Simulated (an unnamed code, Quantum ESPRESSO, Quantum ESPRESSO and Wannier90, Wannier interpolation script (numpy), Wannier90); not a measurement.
## Spin Hall response of AgPt

How well does AgPt turn a charge current into a spin current?

Program: Quantum ESPRESSO and Wannier90. Level of theory: PBE, plane waves, spinors with spin–orbit coupling; Wannier interpolation. Results are calculated unless marked as measured.

## Step 1: The structure

The structure is hexagonal, space group P-6m2 (No. 187). The conventional cell has a = 2.783 Å, b = 2.783 Å, c = 4.795 Å, α = 90.00°, β = 90.00°, γ = 120.00°. Nearest to Ag lie 6 Ag at 2.78 Å and 6 Pt at 2.89 Å. Pt has 6 Pt at 2.78 Å and 6 Ag at 2.89 Å nearest. Farther neighbours are not listed.

The cell is taken from the Materials Project. The cell comes from a database of computed structures and need not be a phase that has been made.

## Step 2: Self-consistent run

A spin Hall current needs spin–orbit coupling here, so the states are spinors from the start. The run fixes the density and the energy scale for the windows of the Wannier step.

The input, scf.in:

```
&control
  calculation = 'scf', prefix = 'w', outdir = './tmp', pseudo_dir = './pseudo'
/
&system
  ibrav = 0, nat = 2, ntyp = 2
  ecutwfc = 71
  occupations = 'smearing', smearing = 'fd', degauss = 0.003675
  nbnd = 55
  noncolin = .true., lspinorb = .true.
/
&electrons
  conv_thr = 1e-09, mixing_beta = 0.4, mixing_mode = 'plain', electron_maxstep = 100
/
CELL_PARAMETERS angstrom
 2.78304681 0.00000000 0.00000000
 -1.39152340 2.41018923 0.00000000
 0.00000000 0.00000000 4.79510668
ATOMIC_SPECIES
 Ag 1.0 Ag.upf
 Pt 1.0 Pt.upf
ATOMIC_POSITIONS crystal
 Ag 0.00000000 0.00000000 0.50000000
 Pt 0.66666667 0.33333333 0.00000000
K_POINTS automatic
 9 9 5 0 0 0
```

Launch:

```sh
$ OMP_NUM_THREADS=1 mpirun -n 2 pw.x -nk 2 -in scf.in > scf.out
```

Output:

```text
[excerpt: banner, timings and solver notes left out]
Program PWSCF v.7.5 starts
     bravais-lattice index     =            0
     lattice parameter (alat)  =       5.2592  a.u.
     unit-cell volume          =     217.0534 (a.u.)^3
     number of atoms/cell      =            2
     number of atomic types    =            2
     number of electrons       =        37.00
     number of Kohn-Sham states=           55
     kinetic-energy cutoff     =      71.0000  Ry
     charge density cutoff     =     284.0000  Ry
     scf convergence threshold =      1.0E-09
     mixing beta               =       0.4000
     number of iterations used =            8  plain     mixing
     Exchange-correlation= PBE
                           (   1   4   3   4   0   0   0)
     Non magnetic calculation with spin-orbit
     celldm(1)=   5.259196  celldm(2)=   0.000000  celldm(3)=   0.000000
     celldm(4)=   0.000000  celldm(5)=   0.000000  celldm(6)=   0.000000
     crystal axes: (cart. coord. in units of alat)
               a(1) = (   1.000000   0.000000   0.000000 )
               a(2) = (  -0.500000   0.866025   0.000000 )
               a(3) = (   0.000000   0.000000   1.722970 )
     reciprocal axes: (cart. coord. in units 2 pi/alat)
               b(1) = (  1.000000  0.577350 -0.000000 )
               b(2) = (  0.000000  1.154701  0.000000 )
               b(3) = (  0.000000 -0.000000  0.580393 )
     PseudoPot. # 1 for Ag read from file:
     ./pseudo/Ag.upf
     Pseudo is Norm-conserving + core correction, Zval = 19.0
     Generated using ONCVPSP code by D. R. Hamann
     PseudoPot. # 2 for Pt read from file:
     ./pseudo/Pt.upf
     Pseudo is Norm-conserving + core correction, Zval = 18.0
     Generated using ONCVPSP code by D. R. Hamann
     atomic species   valence    mass     pseudopotential
     Ag               19.00     1.00000     Ag( 1.00)
     Pt               18.00     1.00000     Pt( 1.00)
     12 Sym. Ops. (no inversion) found
   Cartesian axes
     site n.     atom                  positions (alat units)
         1        Ag     tau(   1) = (   0.0000000   0.0000000   0.8614851  )
         2        Pt     tau(   2) = (   0.5000000   0.2886751   0.0000000  )
     number of k points=    36  Fermi-Dirac smearing, width (Ry)=  0.0037
                       cart. coord. in units 2pi/alat
        k(    1) = (   0.0000000   0.0000000   0.0000000), wk =   0.0024691
        k(    2) = (   0.0000000   0.0000000   0.1160786), wk =   0.0049383
[... cut ...]
   -33.6892 -33.6885 -33.6098 -33.6096 -28.3830 -28.3814 -28.1333 -28.1327
    14.4187  14.4207  14.7778  15.0001  15.0845  15.1012  15.1123  15.3107
    15.3791  15.4947  16.3153  16.4515  17.2454  17.2630  17.6415  17.9332
    18.1535  18.5331  18.7795  18.8110  23.9205  23.9671  24.7780  24.8479
    24.9765  25.0259  30.0311  30.5668  30.6897  30.9259  31.0522  31.6122
    32.2287  32.3503  32.5696  32.6695  33.9075  34.0661  43.6393
          k = 0.3333 0.5774 0.1161 (  2196 PWs)   bands (ev):
   -77.8621 -77.8621 -71.6809 -71.6809 -43.1785 -43.1783 -38.7367 -38.7364
   -33.6894 -33.6886 -33.6098 -33.6097 -28.3828 -28.3817 -28.1330 -28.1324
    14.5637  14.5706  14.7337  14.7473  15.0236  15.0597  15.1209  15.3891
    15.4298  15.4580  16.3598  16.4933  17.0253  17.1475  17.7762  17.9347
    18.1058  18.2252  18.9652  18.9714  24.0657  24.1190  25.2757  25.3482
    25.3649  25.3725  28.1096  28.1800  29.8015  29.8938  30.0298  30.4342
    33.7588  34.0059  34.6466  34.9403  35.1135  35.2519  42.5059
          k = 0.3333 0.5774 0.2322 (  2190 PWs)   bands (ev):
   -77.8621 -77.8621 -71.6809 -71.6809 -43.1786 -43.1782 -38.7368 -38.7364
   -33.6896 -33.6886 -33.6101 -33.6095 -28.3820 -28.3817 -28.1327 -28.1320
    14.5293  14.6506  14.8584  14.8633  14.9119  15.0317  15.1065  15.3550
    15.3650  15.5958  16.2261  16.7530  16.8395  16.8819  17.5380  17.5482
    18.0132  18.3409  19.2894  19.3148  24.5687  24.6597  25.9597  26.1636
    26.2816  26.2905  26.6057  26.6606  28.1526  28.2970  28.3084  28.7232
    36.1608  36.5899  36.8988  37.0973  37.4278  37.4757  40.0943
     the Fermi energy is    20.0128 ev
!    total energy              =    -571.63988659 Ry
     estimated scf accuracy    <          8.6E-12 Ry
     smearing contrib. (-TS)   =      -0.00030801 Ry
     internal energy E=F+TS    =    -571.63957858 Ry
     The total energy is F=E-TS. E is the sum of the following terms:
     one-electron contribution =    -172.31228721 Ry
     hartree contribution      =     109.11591778 Ry
     xc contribution           =     -94.04777956 Ry
     ewald contribution        =    -414.39542959 Ry
     convergence has been achieved in  11 iterations
     XML data file, charge density, pseudopotentials, collected wavefunctions
     Called by init_run:
     Called by electrons:
     Called by c_bands:
     Called by *egterg:
     Called by h_psi:
                                        0.00s GPU  (     726 calls)
     General routines
     Parallel routines
=------------------------------------------------------------------------------=
   JOB DONE.
=------------------------------------------------------------------------------=
=------------------------------------------------------------------------------=
   JOB DONE.
=------------------------------------------------------------------------------=
```

It took 2.4 min on 2 MPI ranks of Arm Neoverse N1, shared host; 4.9 min of CPU time.

Numbers from this step:

```
Fermi energy : 20.01 eV
```

The run, held to time reversal, converged; its Fermi energy lies at 20.01 eV on this program's zero.

## Step 3: States along a path

A path that lies mostly off the mesh serves as the test of the interpolation.

The input, bands.in:

```
&control
  calculation = 'bands', prefix = 'w', outdir = './tmp', pseudo_dir = './pseudo', verbosity = 'low'
/
&system
  ibrav = 0, nat = 2, ntyp = 2
  ecutwfc = 71
  occupations = 'smearing', smearing = 'fd', degauss = 0.003675
  nbnd = 55
  noncolin = .true., lspinorb = .true.
/
&electrons
  conv_thr = 1e-09, mixing_beta = 0.4, mixing_mode = 'plain', electron_maxstep = 100, diago_full_acc = .true.
/
CELL_PARAMETERS angstrom
 2.78304681 0.00000000 0.00000000
 -1.39152340 2.41018923 0.00000000
 0.00000000 0.00000000 4.79510668
ATOMIC_SPECIES
 Ag 1.0 Ag.upf
 Pt 1.0 Pt.upf
ATOMIC_POSITIONS crystal
 Ag 0.00000000 0.00000000 0.50000000
 Pt 0.66666667 0.33333333 0.00000000
K_POINTS crystal_b
6
 0.00000000 0.00000000 0.00000000 10
 0.50000000 0.00000000 0.00000000 10
 0.33333333 0.33333333 0.00000000 10
 0.00000000 0.00000000 0.00000000 10
 0.00000000 0.00000000 0.50000000 10
 0.50000000 0.00000000 0.50000000 10
```

Launch:

```sh
$ OMP_NUM_THREADS=1 mpirun -n 2 pw.x -nk 2 -in bands.in > bands.out
```

Output:

```text
[excerpt: banner, timings and solver notes left out]
[banner, memory and clock lines left out]
     bravais-lattice index     =            0
     lattice parameter (alat)  =       5.2592  a.u.
     unit-cell volume          =     217.0534 (a.u.)^3
     number of atoms/cell      =            2
     number of atomic types    =            2
     number of electrons       =        37.00
     number of Kohn-Sham states=           55
     kinetic-energy cutoff     =      71.0000  Ry
     charge density cutoff     =     284.0000  Ry
     Exchange-correlation= PBE
[...]
-77.8647 -77.8647 -71.6833 -71.6833 -43.1702 -43.1702 -38.7297 -38.7297
   -33.6952 -33.6952 -33.5827 -33.5827 -28.3822 -28.3822 -28.0883 -28.0883
    13.5938  13.5938  13.7338  13.7338  14.5810  14.5810  14.7526  14.7526
    16.3674  16.3674  17.5132  17.5132  17.7142  17.7142  18.3255  18.3255
    19.1322  19.1322  20.5554  20.5554  21.0801  21.0801  21.5341  21.5341
    25.8576  25.8576  26.3713  26.3713  33.5802  33.5802  34.2462  34.2462
    35.1452  35.1452  35.4717  35.4717  38.1414  38.1414  39.0196
     XML data file, pseudopotentials, collected wavefunctions
                                        0.00s GPU  (    1284 calls)
                                        0.00s GPU  (    1284 calls)
```

The job ended after 2.2 min (2 MPI ranks; 4.4 min of CPU time).

## Step 4: Non-self-consistent run

This interface needs every point of a uniform mesh, without symmetry, and many empty states for the outer window.

The input, nscf.in:

```
&control
  calculation = 'nscf', prefix = 'w', outdir = './tmp', pseudo_dir = './pseudo', verbosity = 'low'
/
&system
  ibrav = 0, nat = 2, ntyp = 2
  ecutwfc = 71
  occupations = 'smearing', smearing = 'fd', degauss = 0.003675
  nbnd = 90
  noncolin = .true., lspinorb = .true.
  nosym = .true., noinv = .true.
/
&electrons
  conv_thr = 1e-09, mixing_beta = 0.4, mixing_mode = 'plain', electron_maxstep = 100, diago_full_acc = .true.
/
CELL_PARAMETERS angstrom
 2.78304681 0.00000000 0.00000000
 -1.39152340 2.41018923 0.00000000
 0.00000000 0.00000000 4.79510668
ATOMIC_SPECIES
 Ag 1.0 Ag.upf
 Pt 1.0 Pt.upf
ATOMIC_POSITIONS crystal
 Ag 0.00000000 0.00000000 0.50000000
 Pt 0.66666667 0.33333333 0.00000000
K_POINTS crystal
108
 0.0000000000 0.0000000000 0.0000000000 0.00925926
 0.0000000000 0.0000000000 0.3333333333 0.00925926
 0.0000000000 0.0000000000 0.6666666667 0.00925926
 ... (the rest of the uniform mesh)
```

Launch:

```sh
$ OMP_NUM_THREADS=1 mpirun -n 2 pw.x -nk 2 -in nscf.in > nscf.out
```

Output:

```text
[excerpt: banner, timings and solver notes left out]
[banner, memory and clock lines left out]
     bravais-lattice index     =            0
     lattice parameter (alat)  =       5.2592  a.u.
     unit-cell volume          =     217.0534 (a.u.)^3
     number of atoms/cell      =            2
     number of atomic types    =            2
     number of electrons       =        37.00
     number of Kohn-Sham states=           90
     kinetic-energy cutoff     =      71.0000  Ry
     charge density cutoff     =     284.0000  Ry
[...]
Dense  grid:    17563 G-vectors     FFT dimensions: (  30,  30,  50)
     The potential is recalculated from file :
     ./tmp/w.save/charge-density
     Starting wfcs are   40 randomized atomic wfcs +   50 random wfcs
     Band Structure Calculation
     End of band structure calculation
     Number of k-points >= 100: set verbosity='high' to print the bands.
     the Fermi energy is    19.9354 ev
     (compare with:    20.0128 eV, computed in scf)
     XML data file, pseudopotentials, collected wavefunctions
                                        0.00s GPU  (    2081 calls)
                                        0.00s GPU  (    2081 calls)
```

The job ended after 9.5 min (2 MPI ranks).

## Step 5: The interface to Wannier90

Overlaps between neighbouring points give spreads and the position operator; the spin matrices serve the spin current.

The input, pw2wan.in:

```
&inputpp
  outdir = './tmp', prefix = 'w', seedname = 'w'
  write_mmn = .true., write_amn = .true., write_spn = .true., spn_formatted = .true.
/
```

Launch:

```sh
$ OMP_NUM_THREADS=1 mpirun -n 2 pw2wannier90.x -in pw2wan.in > pw2wannier90.out
```

Output:

```text
[excerpt: banner, timings and solver notes left out]
[banner, memory and clock lines left out]
     Reading nscf_save data
     ./tmp/w.save/
     IMPORTANT: XC functional enforced from input :
     Exchange-correlation= PBE
                           (   1   4   3   4   0   0   0)
     Any further DFT definition will be discarded
     Please, verify this is what you really want
     Reading collected, re-writing distributed wavefunctions
      Spin CASE ( non-collinear )
  Wannier mode is: standalone
  -----------------
  *** Reading nnkp
  -----------------
[...]
0.000000    0.000000    0.861485  1  1  1    1.000000
[... cut ...]
  *** Compute  A projections
  Number of local k points =      108
  AMN calculated
  ---------------
  *** Compute  M
  ---------------
  Number of local k points =      108
  MMN calculated
  ------------------
  *** Compute  Spin
  ------------------
  Number of local k points =      108
  SPIN calculated
  *** Orbital terms are not computed
  *** SHC terms are not computed
  ----------------
  *** Write bands
  ----------------
  *** Plot info is not printed
  *** Parity info is not printed
  ------------
  *** Stop pp
  ------------
     Internal routines:
     Internal routines:
```

The job ended after 1.9 min (2 MPI ranks).

## Step 6: Subspace and localisation

Wannier90 first disentangles the subspace, then fixes the gauge.

The input, w.win:

```
num_wann = 36
num_bands = 74
exclude_bands = 1-16
dis_win_max = 60.57
dis_froz_max = 23.01
dis_num_iter = 200
dis_conv_tol = 1e-7
dis_mix_ratio = 0.8
num_iter = 200
conv_tol = 1e-6
conv_window = 4
num_print_cycles = 50
guiding_centres = true
spinors = true
spn_formatted = true
write_u_matrices = true
begin projections
f=0.000000,0.000000,0.500000:s;p;d
f=0.666667,0.333333,0.000000:s;p;d
end projections
begin unit_cell_cart
ang
 2.78304681 0.00000000 0.00000000
 -1.39152340 2.41018923 0.00000000
 0.00000000 0.00000000 4.79510668
end unit_cell_cart
begin atoms_frac
Ag 0.00000000 0.00000000 0.50000000
Pt 0.66666667 0.33333333 0.00000000
end atoms_frac
mp_grid = 6 6 3
begin kpoints
 0.0000000000 0.0000000000 0.0000000000
 0.0000000000 0.0000000000 0.3333333333
 0.0000000000 0.0000000000 0.6666666667
 ... (the rest of the uniform mesh)
end kpoints
```

Launch:

```sh
$ OMP_NUM_THREADS=1 mpirun -n 2 wannier90.x w > wannier90.out
```

Output:

```text
[excerpt: banners, tables of k-points and intermediate centres left out]
                                    SYSTEM
                                    ------
                              Lattice Vectors (Ang)
                    a_1     2.783047   0.000000   0.000000
                    a_2    -1.391523   2.410189   0.000000
                    a_3     0.000000   0.000000   4.795107
                   Unit Cell Volume:      32.16399  (Ang^3)
                        Reciprocal-Space Vectors (Ang^-1)
                    b_1     2.257664   1.303463  -0.000000
                    b_2     0.000000   2.606926   0.000000
                    b_3     0.000000  -0.000000   1.310333
 *----------------------------------------------------------------------------*
 |   Site       Fractional Coordinate          Cartesian Coordinate (Ang)     |
 +----------------------------------------------------------------------------+
 | ag   1   0.00000   0.00000   0.50000   |    0.00000   0.00000   2.39755    |
 | pt   1   0.66667   0.33333   0.00000   |    1.39152   0.80340   0.00000    |
 *----------------------------------------------------------------------------*
                                ------------
                                K-POINT GRID
[... cut ...]
  WF centre and spread   18  (  0.047769,  0.120191,  2.394917 )     0.68878369
  WF centre and spread   19  (  1.342677,  1.332636, -0.397993 )     1.07474222
  WF centre and spread   20  (  1.344034,  1.340958,  0.371677 )     1.07192934
  WF centre and spread   21  (  1.388635,  1.263083,  0.554870 )     1.07761457
  WF centre and spread   22  (  1.394077,  1.253800, -0.556120 )     1.07508069
  WF centre and spread   23  (  2.022749,  0.866967, -0.185531 )     1.11617629
  WF centre and spread   24  (  2.026428,  0.868090,  0.185201 )     1.11749694
  WF centre and spread   25  (  1.411838,  0.265692, -0.443822 )     1.06543422
  WF centre and spread   26  (  1.414176,  0.256507,  0.424229 )     1.06432049
  WF centre and spread   27  (  1.390112,  0.808509, -0.120778 )     0.84523849
  WF centre and spread   28  (  1.389287,  0.809648,  0.163188 )     0.86424167
  WF centre and spread   29  (  1.391934,  0.817190,  0.206872 )     0.94442204
  WF centre and spread   30  (  1.385158,  0.816437, -0.203868 )     0.94108820
  WF centre and spread   31  (  1.420321,  0.310186,  0.535083 )     1.07134267
  WF centre and spread   32  (  1.421376,  0.317932, -0.536289 )     1.06795842
  WF centre and spread   33  (  0.758300,  0.788631, -0.142219 )     1.11686413
  WF centre and spread   34  (  0.753164,  0.789900,  0.144757 )     1.11834069
  WF centre and spread   35  (  1.396520,  0.777702,  0.000355 )     0.81281517
  WF centre and spread   36  (  1.395395,  0.777447, -0.000378 )     0.81284577
  Sum of centres and spreads ( 25.045583, 14.459945, 43.164863 )    34.36953327
         Spreads (Ang^2)       Omega I      =    26.890884524
        ================       Omega D      =     0.009046554
                               Omega OD     =     7.469602041
    Final Spread (Ang^2)       Omega Total  =    34.369533119
 Writing checkpoint file w.chk... done
 *---------------------------------------------------------------------------*
 |                               PLOTTING                                    |
 *---------------------------------------------------------------------------*
 *===========================================================================*
 *===========================================================================*
 All done: wannier90 exiting
```

Wannier90's subspace iteration was stopped at its cap, which is common practice; the check of the interpolation is the first test of the model.

Read from the output:

```
gauge-invariant spread : 26.89 Å²
diagonal spread        : 0.009047 Å²
off-diagonal spread    : 7.470 Å²
total spread           : 34.37 Å²
```

(Continued in part 2 of 3.)

[Logs and program files are shortened in this print: banners, set-up blocks, solver, clock and traceback lines can be left out without a mark of their own.]

[Logs are printed without paths, hosts, clocks, repeated set-up lines and the standing remarks that a program may print on its own settings, such as how far it seeks lower states.]

[Hosts, paths, dates, database ids (printed as entryN), source tags and the programs' standing remarks are cut or masked in the printed files.]

[Where a cell is said to come from a database of computed structures, the database is the Materials Project.]

[Lattice constants of own cells that a recipe calls measured were typed without a cited source.]
